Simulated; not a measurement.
# Levels of theory for the phonons of NaB (Fm-3m), part 3 of 3

Aim: how much do the phonons of NaB (Fm-3m) hang on the functional and the potentials, and what does each cost?

DFT PBEsol, scalar-relativistic, plane waves, PAW (the session's first sound run).

So far, highest frequency on the path or at a solved wavevector (cm⁻¹): step 4 (phonons at this level, cutoff 420 eV, task phonons by linear response, PBEsol, PAW) 306; step 6 (phonons at this level, cutoff 420 eV, task phonons by linear response (run 2), LDA, PAW) 320; step 8 (phonons at this level, cutoff 420 eV, task phonons by linear response (run 3), PBE, PAW) 292.

### 10. Phonons at this level, cutoff 420 eV, task phonons by linear response (run 4)

Level of this step: DFT RPBE, scalar-relativistic, plane waves, PAW.

Phonons at this level's own cell.

input.yaml

```yaml
crystal:
  lattice:
    - [0.0, 2.741583771, 2.741583771]
    - [2.741583771, 0.0, 2.741583771]
    - [2.741583771, 2.741583771, 0.0]
  atoms:
    - { symbol: Na, position: [0.0, 0.0, 0.0] }
    - { symbol: B, position: [0.5, 0.5, 0.5] }
kpoints:
  mp_grid: { grid: [12, 12, 12] }
hamiltonian:
  xc: rpbe
scf:
  occupations: { method: methfessel_paxton, width: 0.15 }
output:
  eigenvalues: true
phonons:
  method: dfpt
  qmesh: [2, 2, 2]
  temperatures: { t_max: 1000, t_step: 50 }
  qpath:
    path:
      - [[0.0, 0.0, 0.0], [0.5, 0.0, 0.5], [0.625, 0.25, 0.625]]
      - [[0.375, 0.375, 0.75], [0.0, 0.0, 0.0], [0.5, 0.5, 0.5], [0.5, 0.25, 0.75], [0.5, 0.0, 0.5]]
    npoints: 10
```

Command:

```console
dft run input.yaml --threads 4 --pin off --max-ram 7168MiB --backend cpu --events-out ev --progress --plain --runs-dir out
```

Numbers of over 12 decimals in the logs are rounded to 6 here.

Log:

```text
[...]
Crystal: 2 atoms, lattice volume = 41.213 Å³
Basis set: ecut = 420 eV, 821 PW (Γ), exchange–correlation on 54×54×54 points (8 copies of the dense FFT grid, shifted against one another)
Bands: 10, of which v1, the nominal top of the filled ones, is band 6 counted from 1 (5 counted from 0)
Symmetry: 48 space group operations
k-points: 72 of 1728
[...]
Entropy (-TS):   0.000834 eV (0.417 meV/atom)
Fermi energy:    2.477581 eV
[...]
--- Band table (eV; the first three rows and the last of 72) ---
[...]
ASR residual: 2.925e-5 → 0.000e0 eV/Å²; symmetrization residual: 7.858e-7 eV/Å²
  ASR residual per site (eV/Å²): 2.19e-5 2.93e-5
  Γ frequencies (cm⁻¹): 0.00 0.00 0.00 276.24 276.24 276.24
--- Phonons (arbitrary-q DFPT): 3 irreducible q on the 2×2×2 mesh ---
[...]
interpolated dispersion: 62 rows × 6 modes
[...]
[key lines of the parts left out:]
SCF converged after 8 iterations
Free energy (F): -1642.487108 eV
```

It took 23 s on 4 threads of Arm Neoverse V1, shared host; peak memory 0.75 GiB; 89 s of CPU time.

Patterns of degenerate modes are one choice out of their space. Modes at Γ, with each element's share of the kinetic energy:

```csv
mode,frequency (cm⁻¹),symmetry,Na %,B %
1,0.0,acoustic,68,32
2,0.0,acoustic,68,32
3,0.0,acoustic,68,32
4,276.2,T1u,32,68
5,276.2,T1u,32,68
6,276.2,T1u,32,68
```

The highest optical mode at the zone centre (no LO-TO term) is 276.2 cm⁻¹, -29.6 cm⁻¹ against the base run, at a volume +10.4 % from the base. Acoustic zeros apart, the lowest mode solved is imaginary, 174.0i cm⁻¹, so the energy falls along it.

### 11. Relaxation at the next level, cutoff 500 eV, level r2SCAN, PAW

The meta-GGA r2SCAN uses the kinetic energy density and often gives cells nearer experiment than a GGA. The cell is relaxed at this level first, starting from the base cell; the level goes from PBEsol, PAW to r2SCAN, PAW, with a cutoff of 500 eV.

This step: DFT r2SCAN, scalar-relativistic, plane waves, PAW.

input.yaml

```yaml
crystal:
  lattice:
    - [0.0, 2.6524525875, 2.6524525875]
    - [2.6524525875, 0.0, 2.6524525875]
    - [2.6524525875, 2.6524525875, 0.0]
  atoms:
    - { symbol: Na, position: [0.0, 0.0, 0.0] }
    - { symbol: B, position: [0.5, 0.5, 0.5] }
kpoints:
  mp_grid: { grid: [12, 12, 12] }
hamiltonian:
  xc: r2scan
scf:
  occupations: { method: methfessel_paxton, width: 0.15 }
output:
  forces: true
  stress: true
  eigenvalues: true
relax:
  adjacent_minimum: "off"
  f_tol: 0.001
  max_steps: 60
  cell: { stress_tol: 0.01 }
```

Log:

```text
[...]
Crystal: 2 atoms, lattice volume = 37.323 Å³
Basis set: ecut = 500 eV, 941 PW (Γ), exchange–correlation on 120×120×120 points (64 copies of the dense FFT grid, shifted against one another)
Bands: 10, of which v1, the nominal top of the filled ones, is band 6 counted from 1 (5 counted from 0)
Symmetry: 48 space group operations
[...]
k-points: 72 of 1728
[...]
0.000000      -0.000000       0.007866
  P = ⅓ Tr σ = 0.0079 GPa (0.079 kbar)
--- Band table (eV; the first three rows and the last of 72) ---
[...]
--- Relaxed structure (3 steps of the walk, 3 accepted, 1 SCFs on fresh bases) ---
[...]
cell:  # Å, volume = 38.3999 Å³
    - [0, 2.677730, 2.677730]
    - [2.677730, 0, 2.677730]
    - [2.677730, 2.677730, 0]
  atoms:
    - { symbol: Na, position: [0, 0, 0] }
    - { symbol: B, position: [0.5, 0.5, 0.5] }
[key lines of the parts left out:]
SCF converged after 6 iterations
Free energy (F): -1641.424320 eV
Fermi energy:    2.769872 eV
```

Run time: 5.1 s. Hardware: 4 threads; peak memory 0.45 GiB.

Relaxation path:

```csv
step,energy less that of the first step (eV),largest force component (eV/Å),pressure (GPa),volume (Å³)
1,0.0000,0.0000,0.87,37.32
2,-0.0027,0.0000,0.13,38.24
3,-0.0028,0.0000,0.01,38.40
4*,-0.0029,0.0000,0.01,38.40
```

Relaxation steps marked * repeat the geometry before them on a plane-wave basis chosen anew for their cell, so energy and pressure can jump there.

The run keeps the 48 symmetry operations that it works with, so distortions that break them were not tested.

```csv
"conventional cell, symmetrised",before,after,change
a (Å),5.305,5.355,+1.0 %
b (Å),5.305,5.355,+1.0 %
c (Å),5.305,5.355,+1.0 %
volume (Å³/atom),18.66,19.20,+2.9 %
```

Final coordinates:

```xyz
2
Lattice="0.0000 2.6777 2.6777 2.6777 0.0000 2.6777 2.6777 2.6777 0.0000" Properties=species:S:1:pos:R:3 pbc="T T T"
Na    0.0000    0.0000    0.0000
B     2.6777    2.6777    2.6777
```

The volume is 19.20 Å³/atom, +2.9 % against the base level.

The cell grew by 2.9 % in volume.

### 12. Phonons at this level, cutoff 500 eV, task phonons by linear response

Phonons at this level's own cell.

input.yaml

```yaml
crystal:
  lattice:
    - [0.0, 2.6777304879, 2.6777304879]
    - [2.6777304879, 0.0, 2.6777304879]
    - [2.6777304879, 2.6777304879, 0.0]
  atoms:
    - { symbol: Na, position: [0.0, 0.0, 0.0] }
    - { symbol: B, position: [0.5, 0.5, 0.5] }
kpoints:
  mp_grid: { grid: [12, 12, 12] }
hamiltonian:
  xc: r2scan
scf:
  occupations: { method: methfessel_paxton, width: 0.15 }
output:
  eigenvalues: true
phonons:
  method: dfpt
  qmesh: [2, 2, 2]
  temperatures: { t_max: 1000, t_step: 50 }
  qpath:
    path:
      - [[0.0, 0.0, 0.0], [0.5, 0.0, 0.5], [0.625, 0.25, 0.625]]
      - [[0.375, 0.375, 0.75], [0.0, 0.0, 0.0], [0.5, 0.5, 0.5], [0.5, 0.25, 0.75], [0.5, 0.0, 0.5]]
    npoints: 10
```

Log:

```text
[...]
Crystal: 2 atoms, lattice volume = 38.400 Å³
Basis set: ecut = 500 eV, 941 PW (Γ), exchange–correlation on 240×240×240 points (512 copies of the dense FFT grid, shifted against one another)
Bands: 10, of which v1, the nominal top of the filled ones, is band 6 counted from 1 (5 counted from 0)
Symmetry: 48 space group operations
k-points: 163 of 1728 (irreducible under 8 space group operations, time reversal used)
[...]
ASR residual: 2.174e-5 → 0.000e0 eV/Å²; symmetrization residual: 4.608e-6 eV/Å²
  ASR residual per site (eV/Å²): 1.51e-5 2.17e-5
  Γ frequencies (cm⁻¹): 0.00 0.00 0.00 303.53 303.53 303.53
--- Phonons (arbitrary-q DFPT): 3 irreducible q on the 2×2×2 mesh ---
[...]
interpolated dispersion: 62 rows × 6 modes
[...]
[key lines of the parts left out:]
SCF converged after 7 iterations
Free energy (F): -1641.424322 eV
Fermi energy:    2.769877 eV
```

The job ended after 2.2 min (4 threads; peak memory 4.6 GiB; 8.7 min of CPU time).

The highest optical mode at the zone centre (no LO-TO term) is 303.5 cm⁻¹, -2.3 cm⁻¹ against the base run, at a volume +2.9 % from the base. Acoustic zeros apart, the lowest mode solved is imaginary, 209.2i cm⁻¹, so the energy falls along it.

### 13. Relaxation at the next level, cutoff 500 eV, level r2SCAN+rVV10, PAW

The meta-GGA r2SCAN uses the kinetic energy density and often gives cells nearer experiment than a GGA. The rVV10 kernel adds long-range dispersion to the meta-GGA, which matters where layers or molecules are weakly bound. The cell is relaxed at this level first, starting from the base cell; the level goes from PBEsol, PAW to r2SCAN+rVV10, PAW, with a cutoff of 500 eV. More than one thing changes, so a shift can't be laid on one alone.

This step: DFT r2SCAN+rVV10, scalar-relativistic, plane waves, PAW.

input.yaml

```yaml
crystal:
  lattice:
    - [0.0, 2.6524525875, 2.6524525875]
    - [2.6524525875, 0.0, 2.6524525875]
    - [2.6524525875, 2.6524525875, 0.0]
  atoms:
    - { symbol: Na, position: [0.0, 0.0, 0.0] }
    - { symbol: B, position: [0.5, 0.5, 0.5] }
kpoints:
  mp_grid: { grid: [12, 12, 12] }
hamiltonian:
  xc: r2scan
  dispersion: rvv10
scf:
  occupations: { method: methfessel_paxton, width: 0.15 }
output:
  forces: true
  stress: true
  eigenvalues: true
relax:
  adjacent_minimum: "off"
  f_tol: 0.001
  max_steps: 60
  cell: { stress_tol: 0.01 }
```

Log:

```text
[...]
Crystal: 2 atoms, lattice volume = 37.323 Å³
Basis set: ecut = 500 eV, 941 PW (Γ), exchange–correlation on 128×128×128 points (64 copies of the dense FFT grid, shifted against one another)
Bands: 10, of which v1, the nominal top of the filled ones, is band 6 counted from 1 (5 counted from 0)
Symmetry: 48 space group operations
[...]
k-points: 72 of 1728
[...]
P = ⅓ Tr σ = 0.0048 GPa (0.048 kbar)
--- Band table (eV; the first three rows and the last of 72) ---
[...]
--- Relaxed structure (3 steps of the walk, 3 accepted, 1 SCFs on fresh bases) ---
[...]
cell:  # Å, volume = 37.9675 Å³
    - [0, 2.667640, 2.667640]
    - [2.667640, 0, 2.667640]
    - [2.667640, 2.667640, 0]
  atoms:
    - { symbol: Na, position: [0, 0, 0] }
    - { symbol: B, position: [0.500000, 0.500000, 0.500000] }
[key lines of the parts left out:]
SCF converged after 5 iterations
Free energy (F): -1640.876900 eV
Fermi energy:    2.827003 eV
```

Wall time 6.1 s (4 threads); peak memory 0.49 GiB.

The volume is 18.98 Å³/atom, +1.7 % against the base level.

### 14. Phonons at this level, cutoff 500 eV, task phonons by finite displacements

Phonons at this level's own cell. They come from finite displacements.

input.yaml, the sections that differ from step 13:

```yaml
crystal:
  lattice:
    - [0.0, 2.667640228, 2.667640228]
    - [2.667640228, 0.0, 2.667640228]
    - [2.667640228, 2.667640228, 0.0]
  atoms:
    - { symbol: Na, position: [0.0, 0.0, 0.0] }
    - { symbol: B, position: [0.5, 0.5, 0.5] }
output:
  eigenvalues: true
phonons:
  method: fd
  qmesh: [2, 2, 2]
  temperatures: { t_max: 1000, t_step: 50 }
  qpath:
    path:
      - [[0.0, 0.0, 0.0], [0.5, 0.0, 0.5], [0.625, 0.25, 0.625]]
      - [[0.375, 0.375, 0.75], [0.0, 0.0, 0.0], [0.5, 0.5, 0.5], [0.5, 0.25, 0.75], [0.5, 0.0, 0.5]]
    npoints: 10
# kpoints, hamiltonian, scf: as in step 13
# relax: removed
```

Log:

```text
[...]
Crystal: 4 atoms, lattice volume = 75.935 Å³
Basis set: ecut = 500 eV, 1923 PW (Γ), FFT grids on a1, a2, −a1+a2+a3, exchange–correlation on 256×256×360 points (512 copies of the dense FFT grid, shifted against one another)
Bands: 18, of which v1, the nominal top of the filled ones, is band 12 counted from 1 (11 counted from 0)
Symmetry: 32 space group operations
k-points: 100 of 864
[...]
symmetry images taken by strict's conditions (phonons.symmetry_images: auto; settled by no image being taken that strict refuses)
[...]
q = [0.0000, 0.0000, 0.0000] (star 1, supercell 1; hermiticity 1.39e-50, symmetrization 8.95e-7): -0.00 0.00 0.00 308.53 308.53 308.53
[...]
joined force constants: q→R imaginary residual 6.68e-17
[...]
[key lines of the parts left out:]
SCF converged after 2 iterations
Free energy (F): -3281.753806 eV
Fermi energy:    2.827002 eV
```

The job ended after 3.9 min (4 threads; peak memory 2.5 GiB).

The highest optical mode at the zone centre (no LO-TO term) is 308.5 cm⁻¹, +2.7 cm⁻¹ against the base run, at a volume +1.7 % from the base. Acoustic zeros apart, the lowest mode solved is imaginary, 211.7i cm⁻¹, so the energy falls along it.

### 15. The series together

Times are for 4 threads of Arm Neoverse V1, shared host. Results by setting:

```csv
no.,level,highest optical mode at the zone centre (no LO-TO term) (cm⁻¹),volume per atom (Å³),time,memory (GiB)
1,"PBEsol, PAW",305.8,18.66,21 s,0.72
2,"LDA, PAW",320.1,17.64,20 s,0.67
3,"PBE, PAW",291.6,19.45,22 s,0.73
4,"RPBE, PAW",276.2,20.61,23 s,0.75
5,"r2SCAN, PAW",303.5,19.20,2.2 min,4.6
6,"r2SCAN+rVV10, PAW",308.5,18.98,3.9 min,2.5
```

The runs together. Phonon density of states against wavenumber; read off at these points; values in 1/cm⁻¹/cell:

```csv
wavenumber (cm⁻¹),"PBEsol, PAW","LDA, PAW","PBE, PAW","RPBE, PAW","r2SCAN, PAW","r2SCAN+rVV10, PAW"
-200.0,0.00212,0.00411,-,-,0.00264,0.00310
-180.0,0.00558,0.00732,0.00275,-,0.00590,0.00634
-160.0,0.00916,0.0103,0.00666,0.00429,0.00983,0.01000
-140.0,0.0125,0.0148,0.0107,0.00888,0.0135,0.0139
-127.5,0.0166,0.0145,0.0131,0.0117,0.0167,0.0158
-120.0,0.0153,0.0134,0.0161,0.0135,0.0155,0.0148
-100.0,0.0128,0.0111,0.0144,0.0170,0.0130,0.0124
-80.0,0.0097,0.00863,0.0113,0.0137,0.00887,0.00888
-60.0,0.00664,0.00601,0.008,0.00930,0.00639,0.00628
-40.0,0.00451,0.00402,0.00553,0.00611,0.00426,0.00419
-20.0,0.00299,0.00279,0.00371,0.00401,0.00283,0.00282
0.0,0.00275,0.00260,0.00311,0.00325,0.00262,0.00262
20.0,0.00270,0.00256,0.00298,0.00311,0.00268,0.00264
40.0,0.00314,0.00290,0.00356,0.00400,0.00313,0.00303
60.0,0.00411,0.00368,0.00485,0.0057,0.00415,0.00396
80.0,0.00555,0.00494,0.0064,0.0075,0.00581,0.0055
100.0,0.0077,0.00698,0.00861,0.0097,0.00789,0.00756
120.0,0.00908,0.00827,0.0101,0.0109,0.00819,0.00863
140.0,0.00881,0.00834,0.00996,0.0115,0.00876,0.00848
160.0,0.0109,0.00922,0.0146,0.0231,0.0115,0.0105
162.5,0.0114,0.00952,0.0163,0.0238,0.0123,0.0109
167.5,0.0137,0.0103,0.0225,0.00597,0.0154,0.0129
177.5,0.0205,0.0149,0.00259,0.0200,0.0171,0.0192
180.0,0.0174,0.0169,0.00618,0.0196,0.0134,0.0185
187.5,8.4e-4,0.0190,0.0186,0.0179,0.00335,0.00295
197.5,0.0198,0.00251,0.0172,0.0137,0.0208,0.0216
200.0,0.0188,0.0100,0.0163,0.0132,0.0191,0.0203
220.0,0.0116,0.0135,0.0109,0.0214,0.0113,0.0118
240.0,0.0159,0.00973,0.0224,0.0314,0.0186,0.0141
257.5,0.0227,0.0184,0.0309,0.0555,0.0243,0.0220
260.0,0.0237,0.0190,0.0334,0.0548,0.0257,0.0228
280.0,0.0411,0.0258,0.0549,-,0.049,0.0385
287.5,0.0551,0.0307,0.0577,-,0.0498,0.0521
300.0,0.0519,0.0513,-,-,0.0351,0.0511
302.5,0.0504,0.0551,-,-,0.0186,0.0524
```

The runs together, line B. Table of partial phonon density of states, B by wavenumber; read off at these points; values in 1/cm⁻¹/cell:

```csv
wavenumber (cm⁻¹),"PBEsol, PAW","LDA, PAW","PBE, PAW","RPBE, PAW","r2SCAN, PAW","r2SCAN+rVV10, PAW"
-200.0,0.00152,0.00269,-,-,0.00192,0.00215
-180.0,0.00361,0.00442,0.00194,6.0e-5,0.00381,0.00398
-160.0,0.00592,0.00588,0.00414,0.00300,0.00610,0.00583
-140.0,0.00798,0.00780,0.00607,0.00555,0.00820,0.00814
-127.0,0.00882,0.00755,0.00882,0.00791,0.00881,0.00831
-123.6,0.00826,0.00755,0.00901,0.00816,0.00896,0.00824
-120.0,0.00783,0.00788,0.00839,0.00740,0.00881,0.00839
-116.8,0.00791,0.00823,0.00868,0.00696,0.00846,0.00854
-106.6,0.00847,0.00639,0.00778,0.0109,0.00878,0.00799
-100.0,0.00694,0.00554,0.00783,0.00922,0.00753,0.00707
-80.0,0.00498,0.00539,0.00517,0.00583,0.00471,0.00498
-60.0,0.00414,0.00358,0.00417,0.00520,0.00384,0.00366
-40.0,0.00201,0.00166,0.00259,0.00311,0.00209,0.00206
-20.0,9.6e-4,9.4e-4,0.00165,0.00152,0.00102,9.2e-4
0.0,4.0e-4,2.3e-5,3.0e-4,5.5e-4,1.1e-4,8.8e-5
20.0,7.6e-4,8.9e-4,6.1e-4,0.00110,6.2e-4,0.00101
40.0,0.00126,0.00136,0.00176,0.00108,0.00161,0.00166
60.0,0.00143,0.00125,0.00164,0.00312,0.00176,0.00175
80.0,0.00378,0.00312,0.00451,0.00254,0.00434,0.00427
100.0,0.00297,0.00249,0.00363,0.00383,0.00375,0.00322
120.0,0.00453,0.00434,0.00611,0.00378,0.00547,0.00429
127.9,0.00601,0.00538,0.00536,0.00315,0.00459,0.00593
140.0,0.00225,0.00340,0.00280,0.00562,0.00243,0.00223
160.0,0.00360,0.00455,0.00333,0.00376,0.00353,0.00374
180.0,0.00430,0.00320,0.00428,0.00473,0.00472,0.00471
200.0,0.00478,0.00335,0.00792,0.00468,0.00586,0.00416
206.0,0.00789,0.00383,0.00437,0.00527,0.00565,0.00682
220.0,0.00411,0.00501,0.00597,0.0137,0.00456,0.00362
240.0,0.0101,0.00521,0.0137,0.0182,0.0118,0.00847
260.0,0.0140,0.0116,0.0188,0.0283,0.0147,0.0135
267.2,0.0155,0.0125,0.0233,0.0302,0.0168,0.0149
280.0,0.0213,0.0146,0.0294,0.00390,0.0238,0.0200
284.2,0.0248,0.0158,0.0299,2.8e-4,0.0250,0.0227
300.0,0.0269,0.0250,4.1e-4,-,0.0198,0.0268
308.0,0.00713,0.0279,0,-,0.00259,0.0146
320.0,4.7e-6,0.0120,-,-,1.4e-6,8.2e-5
```

### 16. The ladder

All rungs together, with their cost.

Cost is the CPU time of the rung's last relaxation and its phonon run, which differ in method or in what they compute, so the costs are not like for like. Ladder, by row:

```csv
level,volume (Å³/atom),gap on mesh (eV),highest optical mode at Γ (cm⁻¹),"lowest solved mode, acoustic zeros apart (cm⁻¹)",highest frequency (cm⁻¹),zero-point energy (eV/cell),mean ε∞,core-minutes
"PBEsol, PAW",18.66,0,305.8,-206.4,305.8,–,–,1.4
"LDA, PAW",17.64,0,320.1,-218.7,320.1,–,–,1.5
"PBE, PAW",19.45,0,291.6,-188,291.6,–,–,1.6
"RPBE, PAW",20.61,0,276.2,-174,276.2,–,–,1.7
"r2SCAN, PAW",19.2,0,303.5,-209.2,303.5,–,–,9
"r2SCAN+rVV10, PAW",18.98,0,308.5,-211.7,308.5,–,–,15.8
```

### 17. Outcome

| Quantity | Value |
| --- | --- |
| highest optical mode at the zone centre (no LO-TO term), PBEsol, PAW | 306 cm⁻¹ |
| highest optical mode at the zone centre (no LO-TO term), LDA, PAW | 320 cm⁻¹ |
| highest optical mode at the zone centre (no LO-TO term), PBE, PAW | 292 cm⁻¹ |
| highest optical mode at the zone centre (no LO-TO term), RPBE, PAW | 276 cm⁻¹ |
| highest optical mode at the zone centre (no LO-TO term), r2SCAN, PAW | 304 cm⁻¹ |
| highest optical mode at the zone centre (no LO-TO term), r2SCAN+rVV10, PAW | 309 cm⁻¹ |

In words: Across the rungs the highest optical mode at the zone centre (no LO-TO term) spans 276 cm⁻¹ (RPBE, PAW) to 320 cm⁻¹ (LDA, PAW), a spread of 14.3 % of the base value, while the cell spans 17.64 (LDA, PAW) to 20.61 Å³/atom (RPBE, PAW). The structure has imaginary modes at every level. The phonon runs cost from 77 s (LDA, PAW) to 15 min (r2SCAN+rVV10, PAW) of CPU time. The rungs differ in method, mesh or in what they compute (field response, Raman tensors), so these times are not like for like. With no gap, or one that is small against the smearing, the frequencies hang on the k mesh and the smearing, most of all near Kohn anomalies. A phonon run warned that its eigensolver left some bands unconverged in a pass. These are harmonic frequencies at zero temperature: anharmonic shifts, linewidths and thermal expansion are left out.

[Logs are printed without paths, hosts, clocks, repeated set-up lines and the standing remarks that a program may print on its own settings, such as how far it seeks lower states.]

[Hosts, paths, dates, database ids (printed as entryN), source tags and the programs' standing remarks are cut or masked in the printed files.]
